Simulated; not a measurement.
## AlN (F-43m): F_N, q = 0

Aim: the structure, spin and electronic states of F_N in AlN (F-43m) with charge 0. The model is a cell of 54 host atoms with 1 N taken out and 1 F put in.

Method: plane-wave PAW DFT, r2SCAN; relaxation and single points of a defect supercell.

### 1. Set-up

The cell holds 54 atoms: 27 Al, 26 N and 1 F. Its edges and angles: a = 9.269 Å, b = 9.269 Å, c = 9.269 Å, α = 60.0°, β = 60.0°, γ = 60.0°. It derives from AlN (space group F-43m). Nearest the centre at fractional (0.417, 0.417, 0.417): F28 at 0.00 Å, Al29 at 1.89 Å, Al45 at 1.89 Å, Al33 at 1.89 Å, Al27 at 1.89 Å, N30 at 3.09 Å, N24 at 3.09 Å, N12 at 3.09 Å.

Coordinates:

```xyz
54
Lattice="0.0000 6.5542 6.5542 6.5542 0.0000 6.5542 6.5542 6.5542 0.0000" Properties=species:S:1:pos:R:3 pbc="T T T"
Al    0.0000    0.0000    0.0000
N     1.0924    1.0924    1.0924
Al    2.1847    2.1847    0.0000
N     3.2771    3.2771    1.0924
Al    4.3695    4.3695    0.0000
N     5.4618    5.4618    1.0924
Al    2.1847    0.0000    2.1847
N     3.2771    1.0924    3.2771
Al    4.3695    2.1847    2.1847
N     5.4618    3.2771    3.2771
Al    6.5542    4.3695    2.1847
N     7.6466    5.4618    3.2771
Al    4.3695    0.0000    4.3695
N     5.4618    1.0924    5.4618
Al    6.5542    2.1847    4.3695
N     7.6466    3.2771    5.4618
Al    8.7389    4.3695    4.3695
N     9.8313    5.4618    5.4618
Al    0.0000    2.1847    2.1847
N     1.0924    3.2771    3.2771
Al    2.1847    4.3695    2.1847
N     3.2771    5.4618    3.2771
Al    4.3695    6.5542    2.1847
N     5.4618    7.6466    3.2771
Al    2.1847    2.1847    4.3695
N     3.2771    3.2771    5.4618
Al    4.3695    4.3695    4.3695
F     5.4618    5.4618    5.4618
Al    6.5542    6.5542    4.3695
N     7.6466    7.6466    5.4618
Al    4.3695    2.1847    6.5542
N     5.4618    3.2771    7.6466
Al    6.5542    4.3695    6.5542
N     7.6466    5.4618    7.6466
Al    8.7389    6.5542    6.5542
N     9.8313    7.6466    7.6466
Al    0.0000    4.3695    4.3695
N     1.0924    5.4618    5.4618
Al    2.1847    6.5542    4.3695
N     3.2771    7.6466    5.4618
Al    4.3695    8.7389    4.3695
N     5.4618    9.8313    5.4618
Al    2.1847    4.3695    6.5542
N     3.2771    5.4618    7.6466
Al    4.3695    6.5542    6.5542
N     5.4618    7.6466    7.6466
Al    6.5542    8.7389    6.5542
N     7.6466    9.8313    7.6466
Al    4.3695    4.3695    8.7389
N     5.4618    5.4618    9.8313
Al    6.5542    6.5542    8.7389
N     7.6466    7.6466    9.8313
Al    8.7389    8.7389    8.7389
N     9.8313    9.8313    9.8313
```

The host's dielectric constants go in as inputs: 4.64 for the electrons alone, 8.51 with the ions, computed on the host (DFPT, PBEsol, on the r2SCAN cell), and a cell off the functional's own equilibrium shifts the ionic part.

The cell's shortest repeat is 9.3 Å.

### 2. Relaxing the atoms, r2SCAN

Random displacements of about 0.05 Å break the site symmetry at the start, so that the relaxation can reach a distorted minimum if there is one. Forces are taken at one point at (¼, ¼, ¼).

q0.relax/input.yaml

```yaml
crystal:
  lattice:
    - [0.0, 6.55418986, 6.55418986]
    - [6.55418986, 0.0, 6.55418986]
    - [6.55418986, 6.55418986, 0.0]
  atoms:
    - { symbol: Al, position: [0.0, 0.0, 0.0] }
    - { symbol: "N", position: [0.08333333, 0.08333333, 0.08333333] }
    - { symbol: Al, position: [0.0, 0.0, 0.33333333] }
    - { symbol: "N", position: [0.08333333, 0.08333333, 0.41666667] }
    - { symbol: Al, position: [0.0, 0.0, 0.66666667] }
    - { symbol: "N", position: [0.08333333, 0.08333333, 0.75] }
    - { symbol: Al, position: [0.0, 0.33333333, 0.0] }
    - { symbol: "N", position: [0.08333333, 0.41666667, 0.08333333] }
    - { symbol: Al, position: [0.0, 0.33333333, 0.33333333] }
    - { symbol: "N", position: [0.08333333, 0.41666667, 0.41666667] }
    - { symbol: Al, position: [0.0, 0.33333333, 0.66666667] }
    - { symbol: "N", position: [0.08333333, 0.41666667, 0.75] }
    - { symbol: Al, position: [0.0, 0.66666667, 0.0] }
    - { symbol: "N", position: [0.08333333, 0.75, 0.08333333] }
    - { symbol: Al, position: [0.0, 0.66666667, 0.33333333] }
    - { symbol: "N", position: [0.08333333, 0.75, 0.41666667] }
    - { symbol: Al, position: [0.0, 0.66666667, 0.66666667] }
    - { symbol: "N", position: [0.08333333, 0.75, 0.75] }
    - { symbol: Al, position: [0.33333333, 0.0, 0.0] }
    - { symbol: "N", position: [0.41666667, 0.08333333, 0.08333333] }
    - { symbol: Al, position: [0.33333333, 0.0, 0.33333333] }
    - { symbol: "N", position: [0.41666667, 0.08333333, 0.41666667] }
    - { symbol: Al, position: [0.33333333, 0.0, 0.66666667] }
    - { symbol: "N", position: [0.41666667, 0.08333333, 0.75] }
    - { symbol: Al, position: [0.33333333, 0.33333333, 0.0] }
    - { symbol: "N", position: [0.41666667, 0.41666667, 0.08333333] }
    - { symbol: Al, position: [0.33333333, 0.33333333, 0.33333333] }
    - { symbol: F, position: [0.41666667, 0.41666667, 0.41666667] }
    - { symbol: Al, position: [0.33333333, 0.33333333, 0.66666667] }
    - { symbol: "N", position: [0.41666667, 0.41666667, 0.75] }
    - { symbol: Al, position: [0.33333333, 0.66666667, 0.0] }
    - { symbol: "N", position: [0.41666667, 0.75, 0.08333333] }
    - { symbol: Al, position: [0.33333333, 0.66666667, 0.33333333] }
    - { symbol: "N", position: [0.41666667, 0.75, 0.41666667] }
    - { symbol: Al, position: [0.33333333, 0.66666667, 0.66666667] }
    - { symbol: "N", position: [0.41666667, 0.75, 0.75] }
    - { symbol: Al, position: [0.66666667, 0.0, 0.0] }
    - { symbol: "N", position: [0.75, 0.08333333, 0.08333333] }
    - { symbol: Al, position: [0.66666667, 0.0, 0.33333333] }
    - { symbol: "N", position: [0.75, 0.08333333, 0.41666667] }
    - { symbol: Al, position: [0.66666667, 0.0, 0.66666667] }
    - { symbol: "N", position: [0.75, 0.08333333, 0.75] }
    - { symbol: Al, position: [0.66666667, 0.33333333, 0.0] }
    - { symbol: "N", position: [0.75, 0.41666667, 0.08333333] }
    - { symbol: Al, position: [0.66666667, 0.33333333, 0.33333333] }
    - { symbol: "N", position: [0.75, 0.41666667, 0.41666667] }
    - { symbol: Al, position: [0.66666667, 0.33333333, 0.66666667] }
    - { symbol: "N", position: [0.75, 0.41666667, 0.75] }
    - { symbol: Al, position: [0.66666667, 0.66666667, 0.0] }
    - { symbol: "N", position: [0.75, 0.75, 0.08333333] }
    - { symbol: Al, position: [0.66666667, 0.66666667, 0.33333333] }
    - { symbol: "N", position: [0.75, 0.75, 0.41666667] }
    - { symbol: Al, position: [0.66666667, 0.66666667, 0.66666667] }
    - { symbol: "N", position: [0.75, 0.75, 0.75] }
  host:
    repeats: [3, 3, 3]
    atoms:
      - { symbol: Al, position: [0.0, 0.0, 0.0] }
      - { symbol: "N", position: [0.25, 0.25, 0.25] }
basis:
  ecutwfc: 500
  xc_grid: 2
hamiltonian:
  xc: r2scan
  pseudopotentials: { kind: paw, paw: { folder: soft_1 } }
kpoints:
  mp_grid: { grid: [1, 1, 1], shift: [0.25, 0.25, 0.25] }
scf:
  occupations: { method: fixed }
  max_iter: 80
output:
  forces: true
  charged_corrections:
    epsilon: 4.64
    static_epsilon: 8.51
    defect_position: [0.416667, 0.416667, 0.416667]
relax:
  f_tol: 0.02
  max_steps: 80
  random_displacement: { amplitude: 0.05, seed: 3289 }
checkpoint:
  write: "../q0.relax.run"
  compress: false
  write_wavefunctions: true
  write_every: 100000
```

Started as:

```sh
> dft run input.yaml --threads 4 --pin off --max-ram 7536MiB --backend cpu --events-out ev --progress --plain --runs-dir out
```

Numbers of over 12 decimals in the logs are rounded to 6 here.

What it wrote:

```text
[... repeated set-up lines and file paths are left out, and long positions are rounded to six places ...]
Engine: dft, aarch64-unknown-linux-gnu
Pseudopotentials: kind: paw
Pseudopotential: Al, paw, valence charge 3, recommended cutoff 500 eV (meta_gga), soft_1/Al.paw
Pseudopotential: N, paw, valence charge 5, recommended cutoff 500 eV (meta_gga), soft_1/N.paw
Pseudopotential: F, paw, valence charge 7, recommended cutoff 500 eV (meta_gga), soft_1/F.paw
Functional definition: r2SCAN
  parameter k0 = 0.174
  parameter k1 = 0.065
  parameter a1 = 4.9479
  exchange = r2scan_x(k0 = k0, k1 = k1, a1 = a1)
  correlation = r2scan_c
Crystal: 54 atoms, lattice volume = 563.102 Å³
Basis set: ecut = 500 eV, 14331 PW (Γ), exchange–correlation on 144×144×144 points (8 copies of the dense FFT grid, shifted against one another)
Bands: 163, of which v1, the nominal top of the filled ones, is band 109 counted from 1 (108 counted from 0)
Symmetry: 1 space group operations
k-points: 1
Non-local potential: Al, projectors of the file, l = 0: 2, l = 1: 2, l = 2: 1
Non-local potential: N, projectors of the file, l = 0: 2, l = 1: 2, l = 2: 1
Non-local potential: F, projectors of the file, l = 0: 2, l = 1: 2, l = 2: 1
PAW form: soft (Blöchl's): semilocal exchange-correlation on the pseudo side does not see the compensation charge
PAW frozen core: Al, regenerated for the run's functional (the file was generated under x = pbe(κ = 0.804, μ = 0.219515), c = pbe(β = 0.066725))
PAW frozen core: N, regenerated for the run's functional (the file was generated under x = pbe(κ = 0.804, μ = 0.219515), c = pbe(β = 0.066725))
PAW frozen core: F, regenerated for the run's functional (the file was generated under x = pbe(κ = 0.804, μ = 0.219515), c = pbe(β = 0.066725))
PAW one-centre angular grid: Al, 302 points (default); XC on 160 Gauss nodes
PAW one-centre angular grid: N, 302 points (default); XC on 160 Gauss nodes
PAW one-centre angular grid: F, 302 points (default); XC on 160 Gauss nodes
Initial density: superposition of atomic densities (chi_scale 0.1, normalization cell, long waves kept (reshape's long-wave potential 0.46 eV rms))
Initial wavefunctions: pseudopotential atomic-orbital guess
Functional: x = r2scan, c = r2scan; τ floored in thin density (d = 2e-4 eV/Å³)
SCF iter   1: F=—  HF=-25527.785275 eV  |F-HF|=—  |Δ(HF+E_count)|=         —  Δρ=1.58e-1  dr2=1.94e2  dr2_τ=1.62e1  ethr=3.10e-3  ⟨swp⟩=5.0  Hψ=532  notcnv=0  defer=51
preconditioner: auto → Resta (q_TF=auto, 2.329 Å⁻¹)  ε∞=3.3  [insulator: Δε(μ)=0.751 eV  Ē_g=15.364 eV  n_scr=112 (ndim 8)  ℏωp=23.1 eV  f_vac=0.000  ε∞_Penn≈3.3]
SCF iter   2: F=—  HF=-25481.245704 eV  |F-HF|=—  |Δ(HF+E_count)|=    4.65e1  Δρ=6.20e-2  dr2=1.30e1  dr2_τ=4.08e0  ethr=3.10e-3  ⟨swp⟩=4.0  Hψ=498  notcnv=0  defer=50
SCF iter   3: F=—  HF=-25481.935981 eV  |F-HF|=—  |Δ(HF+E_count)|=   6.90e-1  Δρ=2.83e-2  dr2=3.23e0  dr2_τ=1.80e-1  ethr=3.10e-3  ⟨swp⟩=2.0  Hψ=288  notcnv=0  defer=49
SCF iter   4: F=—  HF=-25482.162947 eV  |F-HF|=—  |Δ(HF+E_count)|=   2.27e-1  Δρ=8.72e-3  dr2=2.99e-1  dr2_τ=3.77e-2  ethr=1.48e-3  ⟨swp⟩=3.0  Hψ=263  notcnv=0  defer=52
SCF iter   5: F=—  HF=-25482.163526 eV  |F-HF|=—  |Δ(HF+E_count)|=   5.79e-4  Δρ=1.50e-3  dr2=8.57e-3  dr2_τ=8.94e-4  ethr=1.37e-4  ⟨swp⟩=2.0  Hψ=229  notcnv=0  defer=52
SCF iter   6: F=—  HF=-25482.167943 eV  |F-HF|=—  |Δ(HF+E_count)|=   4.42e-3  Δρ=3.69e-4  dr2=7.89e-4  dr2_τ=6.73e-5  ethr=3.93e-6  ⟨swp⟩=2.0  Hψ=274  notcnv=0  defer=52
SCF iter   7: F=—  HF=-25482.168185 eV  |F-HF|=—  |Δ(HF+E_count)|=   2.42e-4  Δρ=1.31e-4  dr2=9.63e-5  dr2_τ=1.29e-5  ethr=3.62e-7  ⟨swp⟩=2.0  Hψ=224  notcnv=0  defer=52
SCF iter   8: F=-25482.168177 eV  HF=-25482.168180 eV  |F-HF|=2.74e-6  |Δ(HF+E_count)|=   4.70e-6  Δρ=3.85e-5  dr2=8.57e-6  dr2_τ=1.11e-6  ethr=4.59e-9  ⟨swp⟩=3.0  Hψ=502  notcnv=0
SCF 1 converged in 8 iterations: F = -25482.168177 eV  dr2 = 8.57e-6
  greatest PAW one-centre occupation: 0.956 electrons in one spin orbital (limit 2), on the F atom at site 27 (counted from 0), in its partial waves of l = 0
relax step   1: F+E_penalty+E_count = -25482.16817718 eV  Δ(F+E_penalty+E_count) = +0.000e0 eV  max|allowed force component| = 2.820e0 eV/Å  Δτ_max = 0.0000 Å  (8 SCF iters, dr2 threshold 1.00e-5 eV, accepted)
[... the SCF cycles and remarks between the steps are left out from here to the last step ...]
relax step   2: F+E_penalty+E_count = -25483.78306322 eV  Δ(F+E_penalty+E_count) = -1.615e0 eV  max|allowed force component| = 1.487e0 eV/Å  Δτ_max = 0.0898 Å  (6 SCF iters, dr2 threshold 1.00e-4 eV, accepted)
relax step   3: F+E_penalty+E_count = -25484.51531529 eV  Δ(F+E_penalty+E_count) = -7.323e-1 eV  max|allowed force component| = 1.034e0 eV/Å  Δτ_max = 0.2000 Å  (6 SCF iters, dr2 threshold 1.00e-4 eV, accepted)
relax step   4: F+E_penalty+E_count = -25484.93640131 eV  Δ(F+E_penalty+E_count) = -4.211e-1 eV  max|allowed force component| = 1.031e0 eV/Å  Δτ_max = 0.2000 Å  (6 SCF iters, dr2 threshold 1.00e-4 eV, accepted)
relax step   5: F+E_penalty+E_count = -25485.20305185 eV  Δ(F+E_penalty+E_count) = -2.667e-1 eV  max|allowed force component| = 3.898e-1 eV/Å  Δτ_max = 0.1981 Å  (6 SCF iters, dr2 threshold 1.00e-4 eV, accepted)
relax step   6: F+E_penalty+E_count = -25485.28139688 eV  Δ(F+E_penalty+E_count) = -7.835e-2 eV  max|allowed force component| = 7.798e-1 eV/Å  Δτ_max = 0.1527 Å  (6 SCF iters, dr2 threshold 2.17e-5 eV, accepted)
relax step   7: F+E_penalty+E_count = -25485.30429058 eV  Δ(F+E_penalty+E_count) = -2.289e-2 eV  max|allowed force component| = 2.945e-1 eV/Å  Δτ_max = 0.1007 Å  (5 SCF iters, dr2 threshold 8.69e-5 eV, accepted)
relax step   8: F+E_penalty+E_count = -25485.34187484 eV  Δ(F+E_penalty+E_count) = -3.758e-2 eV  max|allowed force component| = 2.668e-1 eV/Å  Δτ_max = 0.1661 Å  (6 SCF iters, dr2 threshold 1.24e-5 eV, accepted)
relax step   9: F+E_penalty+E_count = -25485.43126531 eV  Δ(F+E_penalty+E_count) = -8.939e-2 eV  max|allowed force component| = 4.752e-1 eV/Å  Δτ_max = 0.2000 Å  (6 SCF iters, dr2 threshold 1.02e-5 eV, accepted)
relax step  10: F+E_penalty+E_count = -25485.54844398 eV  Δ(F+E_penalty+E_count) = -1.172e-1 eV  max|allowed force component| = 5.158e-1 eV/Å  Δτ_max = 0.1953 Å  (6 SCF iters, dr2 threshold 1.00e-4 eV, accepted)
relax step  11: F+E_penalty+E_count = -25485.63593073 eV  Δ(F+E_penalty+E_count) = -8.749e-2 eV  max|allowed force component| = 1.168e-1 eV/Å  Δτ_max = 0.2000 Å  (6 SCF iters, dr2 threshold 1.00e-4 eV, accepted)
relax step  12: F+E_penalty+E_count = -25485.63637567 eV  Δ(F+E_penalty+E_count) = -4.449e-4 eV  max|allowed force component| = 1.269e-1 eV/Å  Δτ_max = 0.0212 Å  (5 SCF iters, dr2 threshold 8.52e-7 eV, accepted)
relax step  13: F+E_penalty+E_count = -25485.61342675 eV  Δ(F+E_penalty+E_count) = +2.295e-2 eV  max|allowed force component| = 3.600e-1 eV/Å  Δτ_max = 0.1183 Å  (7 SCF iters, dr2 threshold 1.01e-6 eV, rejected (line search))
relax step  14: F+E_penalty+E_count = -25485.63483670 eV  Δ(F+E_penalty+E_count) = +1.539e-3 eV  max|allowed force component| = 1.842e-1 eV/Å  Δτ_max = 0.0297 Å  (8 SCF iters, rejected (line search))
relax step  15: F+E_penalty+E_count = -25485.64165211 eV  Δ(F+E_penalty+E_count) = -5.276e-3 eV  max|allowed force component| = 2.812e-2 eV/Å  Δτ_max = 0.0142 Å  (6 SCF iters, accepted)
SCF iter   1: F=—  HF=-25485.638739 eV  |F-HF|=—  |Δ(HF+E_count)|=         —  Δρ=7.39e-4  dr2=3.18e-3  dr2_τ=1.73e-2  ethr=7.12e-6  ⟨swp⟩=5.0  Hψ=326  notcnv=0  defer=52
SCF iter   2: F=—  HF=-25485.642485 eV  |F-HF|=—  |Δ(HF+E_count)|=   3.75e-3  Δρ=3.32e-4  dr2=6.68e-4  dr2_τ=2.84e-5  ethr=1.46e-6  ⟨swp⟩=2.0  Hψ=282  notcnv=0  defer=52
SCF iter   3: F=—  HF=-25485.642368 eV  |F-HF|=—  |Δ(HF+E_count)|=   1.17e-4  Δρ=1.03e-4  dr2=4.72e-5  dr2_τ=4.56e-6  ethr=3.07e-7  ⟨swp⟩=2.0  Hψ=222  notcnv=0  defer=50
SCF iter   4: F=—  HF=-25485.642126 eV  |F-HF|=—  |Δ(HF+E_count)|=   2.41e-4  Δρ=2.96e-5  dr2=3.86e-6  dr2_τ=3.14e-7  ethr=2.17e-8  ⟨swp⟩=2.0  Hψ=222  notcnv=0  defer=50
SCF iter   5: F=—  HF=-25485.642127 eV  |F-HF|=—  |Δ(HF+E_count)|=   9.21e-7  Δρ=8.06e-6  dr2=2.42e-7  dr2_τ=2.20e-8  ethr=1.77e-9  ⟨swp⟩=2.0  Hψ=222  notcnv=0  defer=50
SCF iter   6: F=-25485.642127 eV  HF=-25485.642127 eV  |F-HF|=3.93e-10  |Δ(HF+E_count)|=   1.64e-7  Δρ=1.92e-6  dr2=1.51e-8  dr2_τ=2.40e-9  ethr=4.59e-11  ⟨swp⟩=4.0  Hψ=466  notcnv=0
SCF 16 converged in 6 iterations: F = -25485.642127 eV  dr2 = 1.51e-8
relax step  16: F+E_penalty+E_count = -25485.64212721 eV  Δ(F+E_penalty+E_count) = -4.751e-4 eV  max|allowed force component| = 1.520e-2 eV/Å  Δτ_max = 0.0172 Å  (6 SCF iters, accepted)
NSCF: frozen V_eff on 1 k-points
the band table was solved once a step of the walk had ended and its energy, with any forces and stress, was formed, with the checks that follow a solve (943 applications of the Hamiltonian). They found nothing against the state; [...]
iter 1 solved again at ethr=6.95e-12 eV; its pass at ethr=3.10e-3 eV (dr2=1.51e-8 eV) is discarded
SCF iter   1: F=—  HF=-25485.642127 eV  |F-HF|=—  |Δ(HF+E_count)|=         —  Δρ=1.92e-6  dr2=1.51e-8  dr2_τ=2.40e-9  ethr=6.95e-12  ⟨swp⟩=1.0  Hψ=455  notcnv=0
SCF iter   2: F=-25485.642127 eV  HF=-25485.642127 eV  |F-HF|=2.68e-9  |Δ(HF+E_count)|=   2.48e-9  Δρ=9.15e-7  dr2=3.25e-9  dr2_τ=3.83e-10  ethr=6.93e-12  ⟨swp⟩=3.0  Hψ=362  notcnv=0
SCF 17 converged in 2 iterations: F = -25485.642127 eV  dr2 = 3.25e-9
NSCF: frozen V_eff on 1 k-points
the band table was solved once a step of the walk had ended and its energy, with any forces and stress, was formed, with the checks that follow a solve (641 applications of the Hamiltonian). They found nothing against the state; [...]
SCF converged after 2 iterations
Free energy (F): -25485.642127 eV
Harris-Foulkes:  -25485.642127 eV  (|F-HF|=2.68e-9)
Internal energy: -25485.642127 eV  (E = F + TS)
E sigma→0 (E₀):  -25485.642127 eV
Fermi energy:    8.994139 eV
--- Per-component energies (eV) ---
  E_band       = 280.787926
  E_kinetic    = 4342.301344
  E_local      = -6237.234466  (includes V_loc(G=0)·N_el)
  E_nonlocal   = 1231.166625
  E_hartree    = 2352.706092
  E_xc         = -2617.399729
  E_vxc        = -3210.938318  (∫ρ·V_xc dr)
  E_paw        = -16414.643396  (= ΣΔE_a)
  E_vpaw       = -722.608541  (= ΣTr[D̂ρ^β])
  E_aug_tail   = 0.000191  (compensation charges beyond the density's cutoff)
  E_vtau       = 172.689036  (kinetic-family band-sum trace: ∫τ·v_τ [+ j·A + Jᵃ·Aᵃ] dr)
  E_ewald      = -8140.115793
  E_core_change = -2.422995  (= ΣΔE_core)
  E_smearing   = -0.000000  (= −TS)
  E_closure    = 0.000000  (closes the sum)
  Σ components = -25485.642127   (vs F -25485.642127, Δ=0.00e0)
--- Forces (eV/Å), atoms counted from 1 ---
  atom   1  Al    -0.00103294     0.00001451    -0.00197118
  atom   2  N     -0.00229755    -0.00200705    -0.00280862
  [... 9 atoms left out ...]
  atom  12  N      0.00015622    -0.00088978    -0.00099783
  [... 3 atoms left out ...]
  atom  16  N     -0.00072100     0.00105030    -0.00615575
  [... 10 atoms left out ...]
  atom  27  Al    -0.00732590     0.00413088     0.00244033
  atom  28  F      0.01272158    -0.01540132    -0.00123128
  atom  29  Al    -0.00287653    -0.00193656     0.00789910
  atom  30  N      0.00349224     0.00586131    -0.00015916
  [... 2 atoms left out ...]
  atom  33  Al    -0.00362563     0.00462416     0.00788478
  atom  34  N      0.00085316     0.00113685     0.00137411
  [... 10 atoms left out ...]
  atom  45  Al     0.00588890    -0.00949074    -0.00402733
  atom  46  N     -0.00199499     0.00269457     0.00206914
  [... 8 atoms left out ...]
  max |Σ_I F_I| component: 9.71e-3 eV/Å
--- Band table (eV) ---
  k-point 0: bands = ["-19.3795", "-8.8821", "-8.1657", "-7.8018", [... 155 left out ...] "18.1401", "18.4600", "18.4887", "18.6227"]
--- Relaxed structure (16 steps of the walk, 14 accepted, 0 SCFs on fresh bases) ---
  F+E_penalty+E_count = -25485.64212721 eV   max|allowed force component| = 1.520e-2 eV/Å
  atoms:
    - { symbol: Al, position: [0.002255, -0.002956, 0.002196] }
    - { symbol: N, position: [0.084158, 0.083525, 0.084138] }
    [... 9 atoms left out ...]
    - { symbol: N, position: [0.093459, 0.413861, 0.745630] }
    [... 3 atoms left out ...]
    - { symbol: N, position: [0.078281, 0.756740, 0.420235] }
    [... 10 atoms left out ...]
    - { symbol: Al, position: [0.319855, 0.324384, 0.319805] }
    - { symbol: F, position: [0.332194, 0.498407, 0.331297] }
    - { symbol: Al, position: [0.352486, 0.327326, 0.661788] }
    - { symbol: N, position: [0.420668, 0.416956, 0.752840] }
    [... 2 atoms left out ...]
    - { symbol: Al, position: [0.324019, 0.694065, 0.324010] }
    - { symbol: N, position: [0.418120, 0.750405, 0.418061] }
    [... 10 atoms left out ...]
    - { symbol: Al, position: [0.661902, 0.327271, 0.352511] }
    - { symbol: N, position: [0.752937, 0.416946, 0.420659] }
    [... 8 atoms left out ...]
```

It took 99 s on 4 threads of Arm Neoverse V2, shared host; peak memory 1.2 GiB.

(Part 1 of 2 ends here.)

[Logs are printed without paths, hosts, clocks, repeated set-up lines and the standing remarks that a program may print on its own settings, such as how far it seeks lower states.]

[Hosts, paths, dates, database ids (printed as entryN), source tags and the programs' standing remarks are cut or masked in the printed files.]

[A defect's name tells the site on which it was built; relaxed atoms can leave that site.]

[For some hosts the program warned that the k-mesh of the response run may be too coarse for force constants and the static dielectric constant; such warnings are not shown here.]
